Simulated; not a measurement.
# How BeS absorbs and reflects light

Aim: the dielectric function of BeS, and the optical constants that follow from it. The cell comes from an older database entry, whose edges can differ from later determinations, mostly by under a per cent.

Method: DFT, PBE, plane-wave PAW, default files, scalar-relativistic, independent-particle optical response without local fields.

The database entry behind the starting cell differs from later determinations by our own check (0.1 to 0.3 % short, probably kX units), so it need not match the best structure at ambient conditions.

## (1) Starting point

The structure is cubic, space group F-43m (No. 216). Conventional cell: a = 4.850 Å, b = 4.850 Å, c = 4.850 Å, α = 90.00°, β = 90.00°, γ = 90.00°. Nearest to S lie 4 Be at 2.10 Å. Nearest to Be lie 4 S at 2.10 Å. Farther neighbours and most contacts between anions are not listed.

Coordinates:

```cif
data_structure
_symmetry_space_group_name_H-M 'P 1'
_symmetry_Int_Tables_number 1
_cell_length_a 3.4295
_cell_length_b 3.4295
_cell_length_c 3.4295
_cell_angle_alpha 60.000
_cell_angle_beta 60.000
_cell_angle_gamma 60.000
_cell_volume 28.52
loop_
_atom_site_label
_atom_site_type_symbol
_atom_site_fract_x
_atom_site_fract_y
_atom_site_fract_z
_atom_site_occupancy
S1 S 0.75000 0.75000 0.75000 1
Be2 Be 0.00000 0.00000 0.00000 1
```

## (2) Ground state and bands

The self-consistent density comes first; it also tells whether there is a gap, which decides the occupations and the need for a Drude term.

This step: DFT, PBE, plane-wave PAW, default files, scalar-relativistic, ground state.

input.yaml

```yaml
crystal:
  lattice:
    - [0.0, 2.425, 2.425]
    - [2.425, 0.0, 2.425]
    - [2.425, 2.425, 0.0]
  atoms:
    - { symbol: S, position: [0.75, 0.75, 0.75] }
    - { symbol: Be, position: [0.0, 0.0, 0.0] }
kpoints:
  mp_grid: { grid: [8, 8, 8] }
  band_path:
    path:
      - [[0.0, 0.0, 0.0], [0.5, 0.0, 0.5], [0.5, 0.25, 0.75], [0.375, 0.375, 0.75], [0.0, 0.0, 0.0], [0.5, 0.5, 0.5], [0.625, 0.25, 0.625], [0.5, 0.25, 0.75], [0.5, 0.5, 0.5], [0.375, 0.375, 0.75]]
      - [[0.625, 0.25, 0.625], [0.5, 0.0, 0.5]]
    npoints: 6
scf:
  occupations: { method: fermi_dirac, width: 0.05 }
  n_extra_bands: 6
hamiltonian:
  xc: pbe
  pseudopotentials: { kind: paw }
output:
  forces: true
  stress: true
  populations: true
  write_bands: true
  write_density: true
  write_potential: true
  elf: true
  volumetric_format: npy
```

Started as:

```console
> dft run input.yaml --threads 4 --pin off --max-ram 8192MiB --backend cpu --events-out ev --progress --plain --runs-dir out
```

Numbers of over 12 decimals in the logs are rounded to 6 here.

The program printed:

```text
scf.n_extra_bands = 6 over 4 filled bands (N_el = 8.0): the run solves 10 bands
Engine: dft, x86_64-unknown-linux-gnu
Pseudopotentials: kind: paw
Pseudopotential: S, paw, valence charge 6, recommended cutoff 420 eV (normal), S.paw
Pseudopotential: Be, paw, valence charge 2, recommended cutoff 420 eV (normal), Be.paw
Functional definition: PBE
  parameter kappa = 0.804
  parameter beta = 0.066725
  exchange = pbe_x(kappa = kappa, mu = beta*pi^2/3)
  correlation = pbe_c(beta = beta)
Crystal: 2 atoms, lattice volume = 28.521 Å³
Basis set: ecut = 420 eV, 537 PW (Γ), exchange–correlation on 48×48×48 points (8 copies of the dense FFT grid, shifted against one another)
Bands: 10, of which v1, the nominal top of the filled ones, is band 4 counted from 1 (3 counted from 0)
Symmetry: 24 space group operations
Space group: F-43m (ITA 216), of the structure as read, at distance tolerance 3.1e-5 Å
k-points: 29 of 512 (time reversal used)
Non-local potential: S, projectors of the file, l = 0: 2, l = 1: 2, l = 2: 2
Non-local potential: Be, projectors of the file, l = 0: 2, l = 1: 2, l = 2: 1
PAW form: soft (Blöchl's): semilocal exchange-correlation on the pseudo side does not see the compensation charge
PAW one-centre angular grid: S, 110 points (default); XC on 64 Gauss nodes
PAW one-centre angular grid: Be, 110 points (default); XC on 64 Gauss nodes
Initial density: superposition of atomic densities (neutral atoms: chi_scale 0, normalization atom), corrected by the library's trained network
Initial wavefunctions: pseudopotential atomic-orbital guess
Functional: x = pbe(κ = 0.804, μ = 0.219515), c = pbe(β = 0.066725)
SCF iter   1: F=—  HF=-996.963621 eV  |F-HF|=—  |Δ(HF+E_count)|=         —  Δρ=7.67e-4  dr2=1.62e-4  ethr=1.77e-3  ⟨swp⟩=5.2  Hψ=2122  notcnv=0
preconditioner: auto → none  [insulator: Δε(μ)=3.109 eV  Ē_g=14.675 eV  σ=0.050 eV  W_gap=1.00  n_scr=0 (ndim 8)  ℏωp=19.7 eV  f_vac=0.000  D(μ)=0.00/eV (n_scr^D=0)  ε∞_Penn≈2.8]
SCF iter   2: F=—  HF=-996.963191 eV  |F-HF|=—  |Δ(HF+E_count)|=   4.30e-4  Δρ=5.00e-4  dr2=7.00e-5  ethr=2.03e-6  ⟨swp⟩=2.6  Hψ=628  notcnv=0  defer=7
SCF iter   3: F=—  HF=-996.963222 eV  |F-HF|=—  |Δ(HF+E_count)|=   3.02e-5  Δρ=1.84e-4  dr2=4.27e-6  ethr=8.74e-7  ⟨swp⟩=2.4  Hψ=353  notcnv=0  defer=7
SCF iter   4: F=—  HF=-996.963256 eV  |F-HF|=—  |Δ(HF+E_count)|=   3.41e-5  Δρ=5.52e-5  dr2=6.92e-7  ethr=5.34e-8  ⟨swp⟩=2.0  Hψ=350  notcnv=0  defer=7
iter 5 did not close the SCF: its close was put off for the readings that it lacked (scf_convergence_deferred on its scf_iter line)
SCF iter   5: F=-996.963258 eV  HF=-996.963258 eV  |F-HF|=6.02e-9  |Δ(HF+E_count)|=   2.64e-6  Δρ=1.01e-5  dr2=3.12e-8  ethr=8.65e-9  ⟨swp⟩=2.5  Hψ=345  notcnv=0  defer=7
SCF iter   6: F=-996.963258 eV  HF=-996.963258 eV  |F-HF|=1.15e-10  |Δ(HF+E_count)|=   6.49e-9  Δρ=9.20e-7  dr2=2.54e-10  ethr=3.90e-10  ⟨swp⟩=8.0  Hψ=1700  notcnv=0
SCF 1 converged in 6 iterations: F = -996.963258 eV  dr2 = 2.54e-10
  greatest PAW one-centre occupation: 0.849 electrons in one spin orbital (limit 2), on the S atom at site 0 (counted from 0), in its partial waves of l = 0
NSCF: frozen V_eff on 62 k-points
SCF converged after 6 iterations
Free energy (F): -996.963258 eV
Harris-Foulkes:  -996.963258 eV  (|F-HF|=1.15e-10)
Internal energy: -996.963258 eV  (E = F + TS)
E sigma→0 (E₀):  -996.963258 eV
Fermi energy:    6.898035 eV
--- Per-component energies (eV) ---
  E_band       = 1.491736
  E_kinetic    = 128.356832
  E_local      = -115.654353  (includes V_loc(G=0)·N_el)
  E_nonlocal   = 32.787491
  E_hartree    = 35.636690
  E_xc         = -117.321511
  E_vxc        = -108.849514  (∫ρ·V_xc dr)
  E_paw        = -659.948018  (= ΣΔE_a)
  E_vpaw       = -6.421998  (= ΣTr[D̂ρ^β])
  E_aug_tail   = 0.000001  (compensation charges beyond the density's cutoff)
  E_ewald      = -300.820390
  E_smearing   = -0.000000  (= −TS)
  E_closure    = 0.000000  (closes the sum)
  Σ components = -996.963258   (vs F -996.963258, Δ=0.00e0)
--- Forces (eV/Å), atoms counted from 1 ---
  atom   1  S     -0.00000000     0.00000000     0.00000000
  atom   2  Be    -0.00000000     0.00000000    -0.00000000
  max |Σ_I F_I| component: 3.47e-16 eV/Å
--- Stress (GPa, compression-positive) ---
        1.545105       0.000000      -0.000000
       -0.000000       1.545105       0.000000
       -0.000000       0.000000       1.545105
  P = ⅓ Tr σ = 1.5451 GPa (15.451 kbar)
--- Band table (eV; the first three rows and the last of 29) ---
  k-point 0: bands = ["-8.3517", "5.3399", "5.3399", "5.3399", "10.9915", "10.9915", "10.9915", "11.2274", "17.9797", "17.9797"]
  k-point 1: bands = ["-8.1744", "4.1395", "5.1407", "5.1407", "10.9352", "11.3465", "11.3465", "12.4973", "17.3319", "17.3319"]
  k-point 2: bands = ["-7.6860", "2.0362", "4.7433", "4.7433", "10.8840", "11.8887", "11.8887", "14.6045", "17.1101", "17.1101"]
  k-point 28: bands = ["-6.1443", "1.0867", "1.4734", "1.9954", "11.7994", "13.4014", "13.7695", "14.1605", "19.5213", "19.7733"]
--- Löwdin populations: 2 sites ---
  site symbol       q [e]
     0      S      7.0909
     1     Be      0.5952
  spilling = 0.039239 (of n_electrons = 8.000000)
```

The job ended after 6.5 s (4 threads of Intel Xeon Platinum 8488C (Sapphire Rapids), shared host; peak memory 0.42 GiB; 3 s of CPU time).

Numbers from this step:

| Item | Value |
| --- | --- |
| free energy | -996.9633 eV |
| Fermi energy | 6.898 eV |
| gap by band count | 3.110 eV |
| electrons | 8 |
| symmetry operations | 24 |
| pressure | 1.545 GPa |
| gap on the k-mesh | 3.110 eV |
| volume | 28.52 Å³ |
| gap on the path | 3.110 eV |
| least direct gap on the path | 5.652 eV |

There is a gap, 3.11 eV on the path, so no carriers' term is needed. The cell is left with a pressure of 1.5 GPa, as it stands unrelaxed at this level.

The electronic bands at the labelled points (eV, zero at the Fermi level; v1 is the highest filled band, c1 the lowest empty one):

| point | v3 | v2 | v1 | c1 | c2 | c3 | c4 |
| --- | --- | --- | --- | --- | --- | --- | --- |
| Γ | -1.56 | -1.56 | -1.56 | 4.09 | 4.09 | 4.09 | 4.33 |
| halfway | -4.29 | -3.17 | -3.17 | 2.88 | 5.03 | 7.12 | 7.12 |
| X | -6.58 | -4.20 | -4.20 | 1.55 | 3.34 | 11.17 | 11.17 |
| halfway | -6.33 | -4.69 | -4.58 | 2.79 | 4.38 | 9.53 | 9.78 |
| W | -5.81 | -5.42 | -4.90 | 4.90 | 6.50 | 6.87 | 7.26 |
| halfway | -6.01 | -5.55 | -4.28 | 3.70 | 6.03 | 7.92 | 8.52 |
| K | -6.11 | -5.66 | -3.75 | 2.80 | 5.93 | 8.96 | 9.77 |
| halfway | -5.09 | -3.70 | -2.15 | 4.75 | 5.32 | 5.66 | 7.09 |
| Γ | -1.56 | -1.56 | -1.56 | 4.09 | 4.09 | 4.09 | 4.33 |
| halfway | -4.86 | -2.15 | -2.15 | 3.99 | 4.99 | 4.99 | 7.71 |
| L | -7.34 | -2.59 | -2.59 | 3.91 | 4.98 | 4.98 | 9.66 |
| halfway | -6.94 | -4.10 | -3.09 | 3.82 | 6.12 | 6.38 | 8.88 |
| U | -6.11 | -5.66 | -3.75 | 2.80 | 5.93 | 8.96 | 9.77 |
| halfway | -6.01 | -5.55 | -4.28 | 3.70 | 6.03 | 7.92 | 8.52 |
| W | -5.81 | -5.42 | -4.90 | 4.90 | 6.50 | 6.87 | 7.26 |
| halfway | -6.81 | -4.33 | -3.40 | 4.52 | 5.01 | 7.54 | 8.91 |
| L | -7.34 | -2.59 | -2.59 | 3.91 | 4.98 | 4.98 | 9.66 |
| halfway | -6.94 | -4.10 | -3.09 | 3.82 | 6.12 | 6.38 | 8.88 |
| K | -6.11 | -5.66 | -3.75 | 2.80 | 5.93 | 8.96 | 9.77 |
| jump to U | -6.11 | -5.66 | -3.75 | 2.80 | 5.93 | 8.96 | 9.77 |
| halfway | -6.45 | -4.75 | -4.08 | 2.07 | 3.97 | 10.43 | 10.71 |
| X | -6.58 | -4.20 | -4.20 | 1.55 | 3.34 | 11.17 | 11.17 |

The electronic bands as a text plot (rows in eV, shown from -7.3 to 7.6 only):

```
    7.2 |    +       ++   +  ++              +   +++ +      +
    6.6 |                  ++  +            + +   +        +
    6.0 |  ++        +++++ ++       ++      +  +++ +  +    + +
    5.4 |  ++       +        ++ ++     +  ++        +  + ++   +
    4.8 | +  +        +      +++   ++++ +++       ++++++++
    4.1 |++   ++     +     ++  +++++++++++++     +     ++++    +
    3.5 |  ++   +++++  +  +                 ++  +          ++   +
    2.9 |    +          ++                    ++             +
    2.3 |     ++   +                                          ++
    1.7 |       +++                                             +
    1.0 |
    0.4 |
   -0.2 |
   -0.8 |
   -1.4 |*                      ****
   -2.1 | *                  ***** ****
   -2.7 |  **              **  *       *****          *****
   -3.3 |  ***            *         **     ****      **   ***
   -3.9 |     ****      **   ***            *  **   *      * ****
   -4.6 |    *    *** **   **                *   * * *      *  **
   -5.2 |     **    ***   *  **       *       *   ***         *
   -5.8 |            ***** **                  *****         *
   -6.4 |       *****    **            *     ***    *       *****
   -7.0 |                               *****        *******
         Γ       X    W  K        Γ      L     U  W     L   K|U X
```

Valence density in the ac plane of a cell with a along [110], b along [-110] and c along [001] of the cube at fractional y = 0.000, with atoms of S and Be within 0.2 Å of it. It is the smooth field of the valence electrons, not physical close to the nuclei.

Ten even steps from '0' (0.0 e/Å³) to '9' (1.2 e/Å³), each cell a mean:
```
0110000110111000111
1100000011100000001
1000000001100000001
0000000000000000000
0000000000000000000
0000000000000000000
0001221000001222100
0024774200013676310
0147777410026878620
1269339521138617831
1269789621248979842
1246776421135787531
0122332210122333221
```

Electrostatic potential energy in the ac plane of a cell with a along [110], b along [-110] and c along [001] of the cube at fractional y = 0.000, with atoms of S and Be within 0.2 Å of it. With pseudopotentials it is smooth inside the atoms' cores, unlike the true potential.

Values in eV, 7 rows by 16 columns, each cell a mean:
```
-22  -7   6   9   9   7   0 -18 -22  -7   6   9   9   7   0 -18
  6   8   9  10  10   9   8   6   6   8   9  10  10   9   8   6
 10  10  10  10  10  10  10  10  10  10  10  10  10  10  10  10
 10  10   8   5   4   7   9  10  10  10   8   5   4   7   9  10
  9   7  -8 -26 -26 -18   3   9   9   7  -8 -26 -26 -18   3   9
  3   3 -14 -28 -26 -23   0   3   3   3 -14 -28 -26 -23   0   3
-28 -11   2  -2  -4   1  -4 -24 -28 -11   2  -2  -4   1  -4 -24
```

## (3) Spectrum

With the density converged, the vertical transitions are summed over the zone.

This step: DFT, PBE, plane-wave PAW, default files, scalar-relativistic, independent-particle optical response without local fields.

input.yaml, the sections that differ from step 2:

```yaml
kpoints:
  mp_grid: { grid: [8, 8, 8] }
scf:
  occupations: { method: fixed }
output:
  optics:
    e_range: [0, 20]
    de: 0.05
    sigma: 0.1
    nscf_kmesh: { grid: [10, 10, 10] }
    bands: { spectra_wanted_up_to: 20 }
# crystal, hamiltonian: as in step 2
```

The program printed:

```text
[...]
Crystal: 2 atoms, lattice volume = 28.521 Å³
Basis set: ecut = 420 eV, 537 PW (Γ)
Bands: 8, of which v1, the nominal top of the filled ones, is band 4 counted from 1 (3 counted from 0)
Symmetry: 24 space group operations
[...]
k-points: 29 of 512 (time reversal used)
[...]
SCF iter   1: F=—  HF=-996.963703 eV  |F-HF|=—  |Δ(HF+E_count)|=         —  Δρ=7.53e-4  dr2=1.55e-4  ethr=1.77e-3  ⟨swp⟩=4.6  Hψ=1674  notcnv=0  defer=43
[...]
SCF iter   8: F=-996.963261 eV  HF=-996.963261 eV  |F-HF|=9.09e-13  |Δ(HF+E_count)|=  6.82e-12  Δρ=5.87e-8  dr2=1.29e-12  ethr=1.00e-12  ⟨swp⟩=3.9  Hψ=960  notcnv=0
SCF 1 converged in 8 iterations: F = -996.963261 eV  dr2 = 1.29e-12
[...]
NSCF: frozen V_eff on 47 k-points
[...]
output.optics: what the bands over the 19 summed would add to eps1, eps2 and the energy-loss function is held between a lower and an upper bound (6 Lanczos steps). eps1, eps2 and their loss function (loss_summed_bands) are given on every row as the summed bands alone make them. Along an axis, on a row where the two bounds hold the loss function to about 1 % of the greater of itself and 0.5 % of |1/eps|, its cell (loss_completed) is given, with the completed eps1 and eps2 that it is formed of (a cell that is left empty reads nan in the table and null in the record). The two bounds hold it so along every axis on all 401 rows up to 20.000 eV. [rest of the remark cut]
SCF converged after 8 iterations
Free energy (F): -996.963261 eV
[...]
Internal energy: -996.963261 eV  (E = F + TS)
E sigma→0 (E₀):  -996.963261 eV
Fermi energy:    5.339949 eV
[...]
--- Band table (eV; the first three rows and the last of 29) ---
[...]
```

Elapsed: 2.4 s, on 4 threads; peak memory 0.59 GiB; 8.3 s of CPU time.

Read-outs, printed or worked out from the files:

* electronic dielectric constant ε∞, mean over x, y and z (by symmetry where fewer were run): 5.723
* absorption onset, first axis (α over 10⁴ cm⁻¹, or the direct gap if that lies higher): 5.652 eV
* main peak of Im epsilon, first axis: 6.962 eV
* least direct gap on the mesh: 5.652 eV
* bands summed: 19
* spectra valid up to: 28.75 eV
* program's estimate of the k-sum error in Im epsilon: 0.12 %
* electrons in the f-sum: 6.867

The Im ε, any direction by photon energy; read off at these points:

| photon energy (eV) | Im ε, any direction |
| --- | --- |
| 5.0 | 0 |
| 5.5 | 0.126 |
| 6.0 | 9.31 |
| 6.5 | 16.3 |
| 7.0 | 26.2 |
| 7.5 | 14.1 |
| 8.0 | 10.9 |
| 8.5 | 8.45 |
| 9.0 | 6.17 |
| 9.5 | 4.61 |
| 10.0 | 3.50 |
| 10.5 | 2.69 |
| 11.0 | 2.20 |
| 11.5 | 2.29 |
| 12.0 | 1.89 |
| 12.5 | 1.72 |
| 13.0 | 1.54 |
| 13.5 | 1.19 |
| 14.0 | 1.000 |
| 14.5 | 0.854 |
| 15.0 | 0.805 |
| 15.5 | 0.636 |
| 16.0 | 0.582 |
| 16.5 | 0.526 |
| 17.0 | 0.470 |
| 17.5 | 0.425 |
| 18.0 | 0.385 |
| 18.5 | 0.316 |
| 19.0 | 0.313 |
| 19.5 | 0.363 |
| 20.0 | 0.358 |

Table of Re ε, any direction by photon energy:

| photon energy (eV) | Re ε, any direction |
| --- | --- |
| 0.0 | 5.72 |
| 0.5 | 5.74 |
| 1.0 | 5.81 |
| 1.5 | 5.92 |
| 2.0 | 6.09 |
| 2.5 | 6.33 |
| 3.0 | 6.66 |
| 3.5 | 7.12 |
| 4.0 | 7.77 |
| 4.5 | 8.75 |
| 5.0 | 10.4 |
| 5.5 | 14.5 |
| 6.0 | 18.4 |
| 6.5 | 15.2 |
| 7.0 | 0.477 |
| 7.5 | -0.843 |
| 8.0 | -4.00 |
| 8.5 | -4.96 |
| 9.0 | -4.74 |
| 9.5 | -4.17 |
| 10.0 | -3.62 |
| 10.5 | -3.00 |
| 11.0 | -2.17 |
| 11.5 | -2.22 |
| 12.0 | -2.00 |
| 12.5 | -1.64 |
| 13.0 | -1.69 |
| 13.5 | -1.54 |
| 14.0 | -1.29 |
| 14.5 | -1.11 |
| 15.0 | -0.958 |
| 15.5 | -0.841 |
| 16.0 | -0.690 |
| 16.5 | -0.581 |
| 17.0 | -0.491 |
| 17.5 | -0.396 |
| 18.0 | -0.317 |
| 18.5 | -0.241 |
| 19.0 | -0.113 |
| 19.5 | -0.100 |
| 20.0 | -0.152 |

Reflectivity at normal incidence, any direction against photon energy; read off at these points:

photon energy (eV), reflectivity at normal incidence, any direction (%) and a bar from the least value:
```
     0.00       16.8 
     0.50       16.9 
     1.00       17.1 
     1.50       17.4 
     2.00       17.9 #
     2.50       18.6 #
     3.00       19.5 ##
     3.50       20.7 ###
     4.00       22.3 ####
     4.50       24.5 ######
     5.00       27.7 ########
     5.50       34.2 #############
     6.00       42.0 ###################
     6.50       45.8 #####################
     7.00       57.7 ##############################
     7.50       49.2 ########################
     8.00       52.7 ##########################
     8.50       55.3 ############################
     9.00       56.2 #############################
     9.50       56.2 #############################
     9.85       56.4 #############################
    10.00       56.4 #############################
    10.50       55.6 ############################
    11.00       50.1 ########################
    11.50       50.1 ########################
    12.00       50.8 #########################
    12.50       47.2 ######################
    13.00       50.1 ########################
    13.50       53.1 ###########################
    13.60       53.2 ###########################
    14.00       52.2 ##########################
    14.50       51.8 ##########################
    15.00       49.2 ########################
    15.50       51.8 ##########################
    16.00       48.9 ########################
    16.50       47.4 ######################
    17.00       46.4 ######################
    17.50       44.4 ####################
    18.00       42.6 ###################
    18.50       42.9 ###################
    19.00       33.6 ############
    19.50       29.9 ##########
    20.00       33.7 ############
```

Table of refractive index n and extinction k by photon energy:

| photon energy (eV) | n | k |
| --- | --- | --- |
| 0.0 | 2.39 | 0 |
| 0.5 | 2.40 | 0 |
| 1.0 | 2.41 | 0 |
| 1.5 | 2.43 | 0 |
| 2.0 | 2.47 | 0 |
| 2.5 | 2.52 | 0 |
| 3.0 | 2.58 | 0 |
| 3.5 | 2.67 | 0 |
| 4.0 | 2.79 | 0 |
| 4.5 | 2.96 | 0 |
| 5.0 | 3.23 | 0 |
| 5.5 | 3.81 | 0.0166 |
| 6.0 | 4.42 | 1.05 |
| 6.5 | 4.33 | 1.88 |
| 7.0 | 3.65 | 3.59 |
| 7.5 | 2.58 | 2.74 |
| 8.0 | 1.95 | 2.79 |
| 8.5 | 1.55 | 2.72 |
| 9.0 | 1.23 | 2.50 |
| 9.5 | 1.01 | 2.28 |
| 10.0 | 0.842 | 2.08 |
| 10.5 | 0.719 | 1.87 |
| 11.0 | 0.680 | 1.62 |
| 11.5 | 0.696 | 1.64 |
| 12.0 | 0.612 | 1.54 |
| 12.5 | 0.606 | 1.42 |
| 13.0 | 0.545 | 1.41 |
| 13.5 | 0.452 | 1.32 |
| 14.0 | 0.414 | 1.21 |
| 14.5 | 0.381 | 1.12 |
| 15.0 | 0.383 | 1.05 |
| 15.5 | 0.326 | 0.974 |
| 16.0 | 0.326 | 0.892 |
| 16.5 | 0.318 | 0.826 |
| 17.0 | 0.307 | 0.765 |
| 17.5 | 0.304 | 0.699 |
| 18.0 | 0.301 | 0.639 |
| 18.5 | 0.279 | 0.565 |
| 19.0 | 0.332 | 0.472 |
| 19.5 | 0.372 | 0.489 |
| 20.0 | 0.344 | 0.520 |

Values under 1 per cm are given as 1. The absorption coefficient, any direction by photon energy:

| photon energy (eV) | absorption coefficient, any direction (1/cm) |
| --- | --- |
| 0.000 | 1 |
| 0.500 | 1 |
| 1.000 | 1 |
| 1.500 | 1 |
| 2.000 | 1 |
| 2.500 | 1 |
| 3.000 | 1 |
| 3.500 | 1 |
| 4.000 | 1 |
| 4.500 | 1 |
| 5.000 | 1 |
| 5.500 | 9238 |
| 6.000 | 6.4e5 |
| 6.500 | 1.2e6 |
| 7.000 | 2.5e6 |
| 7.500 | 2.1e6 |
| 8.000 | 2.3e6 |
| 8.500 | 2.3e6 |
| 9.000 | 2.3e6 |
| 9.500 | 2.2e6 |
| 10.000 | 2.1e6 |
| 10.500 | 2.0e6 |
| 11.000 | 1.8e6 |
| 11.500 | 1.9e6 |
| 12.000 | 1.9e6 |
| 12.500 | 1.8e6 |
| 13.000 | 1.9e6 |
| 13.500 | 1.8e6 |
| 14.000 | 1.7e6 |
| 14.500 | 1.6e6 |
| 15.000 | 1.6e6 |
| 15.500 | 1.5e6 |
| 16.000 | 1.4e6 |
| 16.500 | 1.4e6 |
| 17.000 | 1.3e6 |
| 17.500 | 1.2e6 |
| 18.000 | 1.2e6 |
| 18.500 | 1.1e6 |
| 19.000 | 9.1e5 |
| 19.500 | 9.7e5 |
| 20.000 | 1.1e6 |

(Part 1 of 2 ends here.)

[Logs are printed without paths, hosts, clocks, repeated set-up lines and the standing remarks that a program may print on its own settings, such as how far it seeks lower states.]

[Hosts, paths, dates, database ids (printed as entryN), source tags and the programs' standing remarks are cut or masked in the printed files.]
